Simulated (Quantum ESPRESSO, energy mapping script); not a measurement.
**Spin model of NaFeO2 from collinear orders**

Aim: the exchange couplings of NaFeO2 from the energies of a few collinear orders, and the ordering temperature that they give.

Method: PBE with U = 1 eV on Fe d, ortho-atomic projectors; plane waves, U on orthogonalised atomic orbitals unless named otherwise, collinear spin, no spin–orbit coupling, in Quantum ESPRESSO 7.5.

The database entry behind the starting cell differs from later determinations by our own check (an axis about 1.0 % short against later determinations), so it need not match the best structure at ambient conditions.

### Step 1. Set-up

Symmetry: R-3m, No. 166, trigonal system. Conventional cell: a = 3.019 Å, b = 3.019 Å, c = 15.934 Å, α = 90.00°, β = 90.00°, γ = 120.00°. Nearest to Na lie 6 O at 2.49 Å. Nearest to Fe lie 6 O at 1.95 Å. Nearest to O lie 3 Fe at 1.95 Å and 3 Na at 2.49 Å. Farther neighbours and most contacts between anions are not listed.

A Hubbard U penalises fractional filling of the shell. It raises the cost of virtual hops to the neighbours, so couplings that rest on such hops usually weaken. These runs use Quantum ESPRESSO.

### Step 2. Order 1: parallel, cell A of 8 atoms

The parallel order is the zero of energy for this cell and mesh.

The potential files are GBRV's for PBE; pw.x takes the functional from them. The tables below number the atoms in the order of the source structure, while pw.in lists the atoms with a U first.

The input, pw.in:

```
&control
  calculation = 'scf'
  prefix = 'pw'
  outdir = './tmp/'
  pseudo_dir = './pseudo/'
  verbosity = 'low'
/
&system
  ibrav = 0
  nat = 8
  ntyp = 3
  ecutwfc = 45
  ecutrho = 360
  nbnd = 55
  occupations = 'smearing'
  smearing = 'fd'
  degauss = 0.00367493
  nspin = 2
  starting_magnetization(1) = 0.2500
/
&electrons
  conv_thr = 2.0e-08
  electron_maxstep = 120
  mixing_beta = 0.3
  mixing_mode = 'plain'
/
ATOMIC_SPECIES
  Fe 55.8450 Fe.upf
  Na 22.9898 Na.upf
  O 15.9990 O.upf
CELL_PARAMETERS angstrom
  -1.50936887 2.61430357 0.00000000
  -4.52810662 -2.61430357 0.00000000
  1.50936887 0.87143452 5.31135646
ATOMIC_POSITIONS crystal
  Fe 0.50000000 0.00000000 0.50000000
  Fe 0.00000000 0.50000000 0.50000000
  Na 0.50000000 0.50000000 0.00000000
  Na 0.00000000 0.00000000 0.00000000
  O 0.50000000 0.27800000 0.33400000
  O 0.00000000 0.77800000 0.33400000
  O 0.50000000 0.72200000 0.66600000
  O 0.00000000 0.22200000 0.66600000
K_POINTS automatic
  7 4 4 0 0 0
HUBBARD {ortho-atomic}
U Fe-3d 1
```

On the command line:

```sh
> OMP_NUM_THREADS=1 mpirun -n 8 pw.x -nk 8 -in pw.in > pw.out
```

The program printed:

```text
Program PWSCF v.7.5 starts
[...]
unit-cell volume          =     565.7355 (a.u.)^3
     number of atoms/cell      =            8
[...]
number of electrons       =        74.00
     number of Kohn-Sham states=           55
     kinetic-energy cutoff     =      45.0000  Ry
     charge density cutoff     =     360.0000  Ry
     scf convergence threshold =      2.0E-08
[...]
Exchange-correlation= SLA  PW   PBE  PBE
[...]
Hubbard projectors: ortho-atomic
     Hubbard parameters of DFT+U (Dudarev formulation) in eV:
[...]
atomic species   magnetization
[...]
4 Sym. Ops., with inversion, found
[...]
number of k points=    40  Fermi-Dirac smearing, width (Ry)=  0.0037
[...]
Number of occupied Hubbard levels =   10.0000
     Atomic wfc used for Hubbard projectors are orthogonalized
[...]
iteration #  1     ecut=    45.00 Ry     beta= 0.30
[...]
Number of occupied Hubbard levels =   10.9233
     total energy              =    -820.33537721 Ry
     estimated scf accuracy    <       1.94773397 Ry
     total magnetization       =    10.00 Bohr mag/cell
     absolute magnetization    =    10.00 Bohr mag/cell
     iteration #  2     ecut=    45.00 Ry     beta= 0.30
[...]
total energy              =    -820.48827241 Ry
     estimated scf accuracy    <       0.92987631 Ry
     total magnetization       =     6.83 Bohr mag/cell
     absolute magnetization    =     6.83 Bohr mag/cell
     iteration #  3     ecut=    45.00 Ry     beta= 0.30
[...]
total energy              =    -820.60012450 Ry
     estimated scf accuracy    <       0.21739240 Ry
     total magnetization       =     9.53 Bohr mag/cell
     absolute magnetization    =     9.53 Bohr mag/cell
     iteration #  4     ecut=    45.00 Ry     beta= 0.30
[...]
total energy              =    -820.62453382 Ry
     estimated scf accuracy    <       0.02407565 Ry
     total magnetization       =     8.75 Bohr mag/cell
     absolute magnetization    =     8.75 Bohr mag/cell
     iteration #  5     ecut=    45.00 Ry     beta= 0.30
[...]
total energy              =    -820.62514497 Ry
     estimated scf accuracy    <       0.02299975 Ry
     total magnetization       =     8.77 Bohr mag/cell
     absolute magnetization    =     8.77 Bohr mag/cell
     iteration #  6     ecut=    45.00 Ry     beta= 0.30
[...]
total energy              =    -820.62715570 Ry
     estimated scf accuracy    <       0.03911574 Ry
     total magnetization       =     8.75 Bohr mag/cell
     absolute magnetization    =     8.76 Bohr mag/cell
     iteration #  7     ecut=    45.00 Ry     beta= 0.30
[...]
total energy              =    -820.62923537 Ry
     estimated scf accuracy    <       0.00128202 Ry
     total magnetization       =     8.73 Bohr mag/cell
     absolute magnetization    =     8.73 Bohr mag/cell
     iteration #  8     ecut=    45.00 Ry     beta= 0.30
[...]
total energy              =    -820.62951219 Ry
     estimated scf accuracy    <       0.00022973 Ry
     total magnetization       =     8.71 Bohr mag/cell
     absolute magnetization    =     8.71 Bohr mag/cell
     iteration #  9     ecut=    45.00 Ry     beta= 0.30
[...]
total energy              =    -820.62963118 Ry
     estimated scf accuracy    <       0.00053456 Ry
     total magnetization       =     8.63 Bohr mag/cell
     absolute magnetization    =     8.64 Bohr mag/cell
     iteration # 10     ecut=    45.00 Ry     beta= 0.30
[...]
total energy              =    -820.62984121 Ry
     estimated scf accuracy    <       0.00021715 Ry
     total magnetization       =     8.55 Bohr mag/cell
     absolute magnetization    =     8.55 Bohr mag/cell
[...]
total energy              =    -820.63055621 Ry
[...]
iteration # 18     ecut=    45.00 Ry     beta= 0.30
[...]
total energy              =    -820.63055409 Ry
     estimated scf accuracy    <       0.00000260 Ry
     total magnetization       =     7.76 Bohr mag/cell
     absolute magnetization    =     7.76 Bohr mag/cell
     iteration # 19     ecut=    45.00 Ry     beta= 0.30
[...]
total energy              =    -820.63055936 Ry
     estimated scf accuracy    <       0.00000006 Ry
     total magnetization       =     7.78 Bohr mag/cell
     absolute magnetization    =     7.78 Bohr mag/cell
     iteration # 20     ecut=    45.00 Ry     beta= 0.30
[...]
eigenvectors (columns):
[...]
occupation matrix ns (before diag.):
[...]
------------------------ ATOM    2 ------------------------
     Tr[ns(  2)] (up, down, total) =   4.71881  1.26103  5.97983
     Atomic magnetic moment for atom   2 =   3.45778
     SPIN  1
     eigenvalues:
[...]
eigenvectors (columns):
[...]
occupation matrix ns (before diag.):
[...]
SPIN  2
     eigenvalues:
[...]
eigenvectors (columns):
[...]
occupation matrix ns (before diag.):
       0.584 -0.000 -0.000 -0.001 -0.003
      -0.000  0.173  0.001 -0.000 -0.090
      -0.000  0.001  0.172 -0.090 -0.000
      -0.001 -0.000 -0.090  0.166  0.000
      -0.003 -0.090 -0.000  0.000  0.166
     Number of occupied Hubbard levels =   11.9599
 ------ SPIN UP ------------
          k = 0.0000 0.0000 0.0000 (  2881 PWs)   bands (ev):
   -80.0554 -80.0505 -46.3345 -46.3005 -46.2881 -46.2823 -45.5823 -45.5741
   -41.9600 -41.9385 -14.0452 -13.8814 -13.8662 -13.8194 -13.8194 -13.8135
   -10.0739  -8.5397  -8.5039  -7.8859   2.1868   2.9936   3.0206   3.0263
     3.9321   4.1963   4.9420   5.8297   5.9779   5.9899   6.2061   6.7484
     6.9287   7.0958   7.2365   7.5361   7.5396   8.1518   9.8094  10.6921
    10.7709  10.7786  12.1912  15.7196  16.8425  17.3937  18.8200  19.6059
    20.9668  23.1701  23.6170  25.0251  25.2855  25.2885  25.5597
          k = 0.0000 0.0000 0.1421 (  2860 PWs)   bands (ev):
   -80.0554 -80.0505 -46.3345 -46.3005 -46.2881 -46.2823 -45.5823 -45.5741
   -41.9600 -41.9385 -14.0455 -13.8904 -13.8662 -13.8194 -13.8194 -13.8131
   -10.0168  -8.5598  -8.4863  -7.9521   2.2479   3.0244   3.0300   3.2146
     3.9329   4.2347   4.8778   5.8292   5.9792   5.9912   6.2063   6.6637
[...]
20.8717  23.1460  23.5887  25.1787  25.1815  25.3582  25.7436
          k =-0.0000 0.0000-0.2842 (  2858 PWs)   bands (ev):
[...]
20.7542  23.1237  24.3038  25.0988  25.1017  25.5772  26.2604
          k =-0.1250-0.0722 0.0474 (  2866 PWs)   bands (ev):
[...]
[... cut ...]
[...]
21.6041  23.1505  23.5312  23.5532  23.9377  26.0880  26.0893
          k = 0.1786 0.2681-0.0947 (  2880 PWs)   bands (ev):
[...]
22.2943  22.2944  22.6886  22.6886  25.1723  25.1724  26.1074
          k = 0.1786 0.2681 0.0474 (  2877 PWs)   bands (ev):
[...]
21.5055  22.4198  22.7819  23.2235  24.2358  25.1395  25.8943
          k = 0.1786 0.2681-0.3789 (  2872 PWs)   bands (ev):
[...]
21.9209  21.9209  23.0985  23.0986  24.5467  24.5467  26.5354
          k =-0.1429 0.2474 0.0000 (  2894 PWs)   bands (ev):
[...]
22.1954  22.8380  22.8827  22.9584  24.0546  24.9401  25.3704
          k =-0.1429 0.2474 0.1421 (  2901 PWs)   bands (ev):
[...]
22.3223  22.4440  23.1065  23.1425  23.5525  24.7667  25.4123
          k =-0.1429 0.2474-0.2842 (  2894 PWs)   bands (ev):
[...]
21.7902  22.5040  23.0171  23.3508  24.0487  24.0687  25.1839
          k =-0.2679 0.1753 0.0474 (  2886 PWs)   bands (ev):
[...]
k =-0.2679 0.1753 0.1895 (  2878 PWs)   bands (ev):
[...]
k =-0.2679 0.1753-0.2368 (  2896 PWs)   bands (ev):
[...]
k =-0.2679 0.1753-0.0947 (  2897 PWs)   bands (ev):
[...]
k = 0.1071 0.3918-0.0947 (  2878 PWs)   bands (ev):
[...]
k = 0.1071 0.3918 0.0474 (  2884 PWs)   bands (ev):
[...]
k = 0.1071 0.3918-0.3789 (  2874 PWs)   bands (ev):
[...]
k =-0.2143 0.3712 0.0000 (  2888 PWs)   bands (ev):
[...]
k =-0.2143 0.3712 0.1421 (  2895 PWs)   bands (ev):
[...]
k =-0.2143 0.3712-0.2842 (  2892 PWs)   bands (ev):
[...]
k =-0.3393 0.2990 0.0474 (  2895 PWs)   bands (ev):
[...]
k =-0.3393 0.2990 0.1895 (  2886 PWs)   bands (ev):
[...]
k =-0.3393 0.2990-0.2368 (  2886 PWs)   bands (ev):
[...]
21.5471  21.6949  23.0345  23.0891  24.1583  24.2214  25.5857
          k =-0.3393 0.2990-0.0947 (  2894 PWs)   bands (ev):
[...]
21.4726  21.7862  23.1175  23.2533  24.0233  24.4074  25.3448
          k = 0.0357 0.5155-0.0947 (  2890 PWs)   bands (ev):
[...]
21.7135  21.7136  23.7429  23.7429  24.6495  24.6495  25.7969
          k = 0.0357 0.5155 0.0474 (  2881 PWs)   bands (ev):
[...]
21.4689  21.5818  23.6855  23.7492  23.9454  24.2806  25.8382
          k = 0.0357 0.5155-0.3789 (  2900 PWs)   bands (ev):
[...]
-41.7901 -41.7898 -14.0276 -14.0275 -13.8583 -13.8582 -13.8063 -13.8061
    -8.3247  -8.3247  -8.0271  -8.0271   3.1951   3.1952   4.5082   4.5082
     5.6348   5.6348   6.1298   6.1299   6.4400   6.4401   7.3568   7.3569
    10.0745  10.0753  11.2053  11.2054  11.2905  11.2905  12.8442  12.8442
    13.5016  13.5017  15.7561  15.7562  17.9738  17.9739  20.4064  20.4064
    21.3413  21.3415  23.5104  23.5104  24.3663  24.3664  25.7193
     the Fermi energy is    10.3743 ev
!    total energy              =    -820.63056045 Ry
     estimated scf accuracy    <          5.8E-09 Ry
     smearing contrib. (-TS)   =      -0.00261489 Ry
     internal energy E=F+TS    =    -820.62794556 Ry
     The total energy is F=E-TS. E is the sum of the following terms:
     one-electron contribution =    -527.13831396 Ry
     hartree contribution      =     298.24374322 Ry
     xc contribution           =    -116.90433483 Ry
     ewald contribution        =    -474.90424148 Ry
     Hubbard energy            =       0.07520149 Ry
     total magnetization       =     7.78 Bohr mag/cell
     absolute magnetization    =     7.78 Bohr mag/cell
     convergence has been achieved in  22 iterations
=------------------------------------------------------------------------------=
   JOB DONE.
=------------------------------------------------------------------------------=
```

Elapsed: 39 s, on 8 MPI ranks of Intel Xeon 6975P-C (Granite Rapids), shared host; peak memory 1.2 GiB.

Spin moment in the sphere by atom:

| atom | spin moment in the sphere (μB) |
| --- | --- |
| Na1 | 0.01 |
| Na2 | 0.01 |
| Fe3 | 3.18 |
| Fe4 | 3.18 |
| O5 | 0.16 |
| O6 | 0.16 |
| O7 | 0.16 |
| O8 | 0.16 |

The run ends ferromagnetic.

### Step 3. Compensated +− start in cell A (8 atoms)

This order reverses 4 of the 6 neighbours at 3.02 Å and 4 of the 6 neighbours at 5.59 Å, counted for an average magnetic atom.

pw.in: that of step 2 with these lines changed.

```diff
@@ -10,6 +10,6 @@
   nat = 8
-  ntyp = 3
+  ntyp = 4
   ecutwfc = 45
   ecutrho = 360
-  nbnd = 55
+  nbnd = 50
   occupations = 'smearing'
@@ -19,2 +19,3 @@
   starting_magnetization(1) = 0.2500
+  starting_magnetization(2) = -0.2500
 /
@@ -27,3 +28,4 @@
 ATOMIC_SPECIES
-  Fe 55.8450 Fe.upf
+  Fe1 55.8450 Fe.upf
+  Fe2 55.8450 Fe.upf
   Na 22.9898 Na.upf
@@ -35,4 +37,4 @@
 ATOMIC_POSITIONS crystal
-  Fe 0.50000000 0.00000000 0.50000000
-  Fe 0.00000000 0.50000000 0.50000000
+  Fe1 0.50000000 0.00000000 0.50000000
+  Fe2 0.00000000 0.50000000 0.50000000
   Na 0.50000000 0.50000000 0.00000000
@@ -46,2 +48,3 @@
 HUBBARD {ortho-atomic}
-U Fe-3d 1
+U Fe1-3d 1
+U Fe2-3d 1
```

The program printed:

```text
[banner, memory and clock lines left out]
Program PWSCF v.7.5 starts
[...]
unit-cell volume          =     565.7355 (a.u.)^3
     number of atoms/cell      =            8
[...]
number of electrons       =        74.00
     number of Kohn-Sham states=           50
     kinetic-energy cutoff     =      45.0000  Ry
     charge density cutoff     =     360.0000  Ry
     scf convergence threshold =      2.0E-08
[...]
Exchange-correlation= SLA  PW   PBE  PBE
[...]
Hubbard projectors: ortho-atomic
     Hubbard parameters of DFT+U (Dudarev formulation) in eV:
[...]
atomic species   magnetization
[...]
4 Sym. Ops., with inversion, found
[...]
number of k points=    40  Fermi-Dirac smearing, width (Ry)=  0.0037
[...]
Number of occupied Hubbard levels =   10.0000
     Atomic wfc used for Hubbard projectors are orthogonalized
[...]
iteration #  1     ecut=    45.00 Ry     beta= 0.30
[...]
Number of occupied Hubbard levels =   11.0446
     total energy              =    -820.39107526 Ry
     estimated scf accuracy    <       1.84256195 Ry
     total magnetization       =     0.00 Bohr mag/cell
     absolute magnetization    =     8.92 Bohr mag/cell
     iteration #  2     ecut=    45.00 Ry     beta= 0.30
[...]
total energy              =    -820.56435810 Ry
     estimated scf accuracy    <       0.63072644 Ry
     total magnetization       =     0.00 Bohr mag/cell
     absolute magnetization    =     6.91 Bohr mag/cell
     iteration #  3     ecut=    45.00 Ry     beta= 0.30
[...]
total energy              =    -820.64294220 Ry
     estimated scf accuracy    <       0.15056409 Ry
     total magnetization       =    -0.00 Bohr mag/cell
     absolute magnetization    =     8.40 Bohr mag/cell
[...]
total energy              =    -820.66162684 Ry
[...]
iteration # 13     ecut=    45.00 Ry     beta= 0.30
[...]
total energy              =    -820.66162701 Ry
     estimated scf accuracy    <       0.00000004 Ry
     total magnetization       =     0.00 Bohr mag/cell
     absolute magnetization    =     8.33 Bohr mag/cell
     iteration # 14     ecut=    45.00 Ry     beta= 0.30
[...]
Magnetic moment per site  (integrated on atomic sphere of radius R)
     atom   1 (R=0.267)  charge= 12.9943  magn=  3.5969
     atom   2 (R=0.267)  charge= 12.9943  magn= -3.5969
     atom   3 (R=0.340)  charge=  8.0486  magn=  0.0099
[...]
-9.7959  -8.2506  -8.1785  -7.5911   2.5514   3.2238   3.2873   3.5912
[...]
21.1832  23.5145
          k = 0.0000 0.0000 0.1421 (  2860 PWs)   bands (ev):
[...]
21.1818  23.4693
          k =-0.0000 0.0000-0.2842 (  2858 PWs)   bands (ev):
[...]
21.1789  23.4627
          k =-0.1250-0.0722 0.0474 (  2866 PWs)   bands (ev):
[...]
k =-0.1250-0.0722 0.1895 (  2893 PWs)   bands (ev):
[...]
k =-0.1250-0.0722-0.2368 (  2875 PWs)   bands (ev):
[...]
k =-0.1250-0.0722-0.0947 (  2869 PWs)   bands (ev):
[...]
k = 0.2500 0.1443-0.0947 (  2878 PWs)   bands (ev):
[...]
k = 0.2500 0.1443 0.0474 (  2876 PWs)   bands (ev):
[...]
k = 0.2500 0.1443-0.3789 (  2880 PWs)   bands (ev):
[...]
[... cut ...]
[...]
k =-0.1964 0.0515-0.2368 (  2888 PWs)   bands (ev):
[...]
k =-0.1964 0.0515-0.0947 (  2870 PWs)   bands (ev):
[...]
k = 0.1786 0.2681-0.0947 (  2880 PWs)   bands (ev):
[...]
k = 0.1786 0.2681 0.0474 (  2877 PWs)   bands (ev):
[...]
k =-0.1429 0.2474 0.0000 (  2894 PWs)   bands (ev):
[...]
k =-0.1429 0.2474 0.1421 (  2901 PWs)   bands (ev):
[...]
k =-0.2679 0.1753 0.0474 (  2886 PWs)   bands (ev):
[...]
k = 0.1071 0.3918 0.0474 (  2884 PWs)   bands (ev):
[...]
k =-0.3393 0.2990 0.0474 (  2895 PWs)   bands (ev):
[...]
k =-0.3393 0.2990 0.1895 (  2886 PWs)   bands (ev):
[...]
k =-0.3393 0.2990-0.2368 (  2886 PWs)   bands (ev):
[...]
k =-0.3393 0.2990-0.0947 (  2894 PWs)   bands (ev):
[...]
k = 0.0357 0.5155-0.0947 (  2890 PWs)   bands (ev):
[...]
k = 0.0357 0.5155 0.0474 (  2881 PWs)   bands (ev):
[...]
21.1206  21.3393
          k = 0.0357 0.5155-0.3789 (  2900 PWs)   bands (ev):
[...]
7.1826   7.3570   7.4446   9.1476   9.9102  10.8957  11.2797  11.3682
    12.9314  13.3284  15.6255  15.7012  17.7674  17.9449  19.7412  20.2005
    21.1724  21.2354
     the Fermi energy is    10.5194 ev
!    total energy              =    -820.66162709 Ry
     estimated scf accuracy    <       0.00000001 Ry
     smearing contrib. (-TS)   =      -0.00031492 Ry
     internal energy E=F+TS    =    -820.66131216 Ry
     The total energy is F=E-TS. E is the sum of the following terms:
     one-electron contribution =    -526.70742378 Ry
     hartree contribution      =     297.92095025 Ry
     xc contribution           =    -117.03487625 Ry
     ewald contribution        =    -474.90424148 Ry
     Hubbard energy            =       0.06427909 Ry
     total magnetization       =    -0.00 Bohr mag/cell
     absolute magnetization    =     8.33 Bohr mag/cell
     convergence has been achieved in  14 iterations
```

The job ended after 23 s (8 MPI ranks; peak memory 1.2 GiB).

Spin moment in the sphere by atom:

| atom | spin moment in the sphere (μB) |
| --- | --- |
| Na1 | 0.01 |
| Na2 | -0.01 |
| Fe3 | 3.60 |
| Fe4 | -3.60 |
| O5 | -0.08 |
| O6 | 0.08 |
| O7 | -0.08 |
| O8 | 0.08 |

The run ends antiferromagnetic, 219.16 meV a magnetic atom below the parallel order of its cell, a difference that unlike orbital or electronic states can set, not exchange alone (energies taken at zero occupation width, not the printed F).

### Step 4. Order 3: parallel, cell B of 8 atoms

A new cell needs its own zero of energy.

This run holds the same structure in another cell (α 108.2 → 99.0°, β 90.0 → 105.7°).

The input, pw.in:

```
&control
  calculation = 'scf'
  prefix = 'pw'
  outdir = './tmp/'
  pseudo_dir = './pseudo/'
  verbosity = 'low'
/
&system
  ibrav = 0
  nat = 8
  ntyp = 3
  ecutwfc = 45
  ecutrho = 360
  nbnd = 55
  occupations = 'smearing'
  smearing = 'fd'
  degauss = 0.00367493
  nspin = 2
  starting_magnetization(1) = 0.2500
/
&electrons
  conv_thr = 2.0e-08
  electron_maxstep = 120
  mixing_beta = 0.3
  mixing_mode = 'plain'
/
ATOMIC_SPECIES
  Fe 55.8450 Fe.upf
  Na 22.9898 Na.upf
  O 15.9990 O.upf
CELL_PARAMETERS angstrom
  -3.01873774 0.00000000 0.00000000
  0.00000000 5.22860715 0.00000000
  1.50936887 -0.87143452 -5.31135646
ATOMIC_POSITIONS crystal
  Fe 0.25000000 0.75000000 0.50000000
  Fe 0.75000000 0.25000000 0.50000000
  Na 0.00000000 0.00000000 0.00000000
  Na 0.50000000 0.50000000 0.00000000
  O 0.83300000 0.61100000 0.66600000
  O 0.33300000 0.11100000 0.66600000
  O 0.66700000 0.88900000 0.33400000
  O 0.16700000 0.38900000 0.33400000
K_POINTS automatic
  7 4 7 0 0 0
HUBBARD {ortho-atomic}
U Fe-3d 1
```

The program printed:

```text
[banner, memory and clock lines left out]
Program PWSCF v.7.5 starts
[...]
unit-cell volume          =     565.7355 (a.u.)^3
     number of atoms/cell      =            8
[...]
number of electrons       =        74.00
     number of Kohn-Sham states=           55
     kinetic-energy cutoff     =      45.0000  Ry
     charge density cutoff     =     360.0000  Ry
[...]
The total energy is F=E-TS. E is the sum of the following terms:
     one-electron contribution =    -527.13778124 Ry
     hartree contribution      =     298.24338193 Ry
     xc contribution           =    -116.90449875 Ry
     ewald contribution        =    -474.90424145 Ry
     Hubbard energy            =       0.07519399 Ry
     total magnetization       =     7.78 Bohr mag/cell
     absolute magnetization    =     7.79 Bohr mag/cell
     convergence has been achieved in  20 iterations
[key lines of the parts left out:]
!    total energy              =    -820.63055994 Ry
the Fermi energy is    10.3742 ev
```

Elapsed: 52 s, on 8 MPI ranks; peak memory 1.4 GiB; 6.9 min of CPU time.

The run ends ferromagnetic. For each magnetic atom its energy differs from the parallel run of the first cell by 0.00 meV, an error that one common reference would have brought in.

[end of part 1 of 2]

[Logs and program files are shortened in this print: banners, set-up blocks, solver, clock and traceback lines can be left out without a mark of their own.]

[Logs are printed without paths, hosts, clocks, repeated set-up lines and the standing remarks that a program may print on its own settings, such as how far it seeks lower states.]

[Hosts, paths, dates, database ids (printed as entryN), source tags and the programs' standing remarks are cut or masked in the printed files.]

[Where a cell is said to come from a database of computed structures, the database is the Materials Project.]
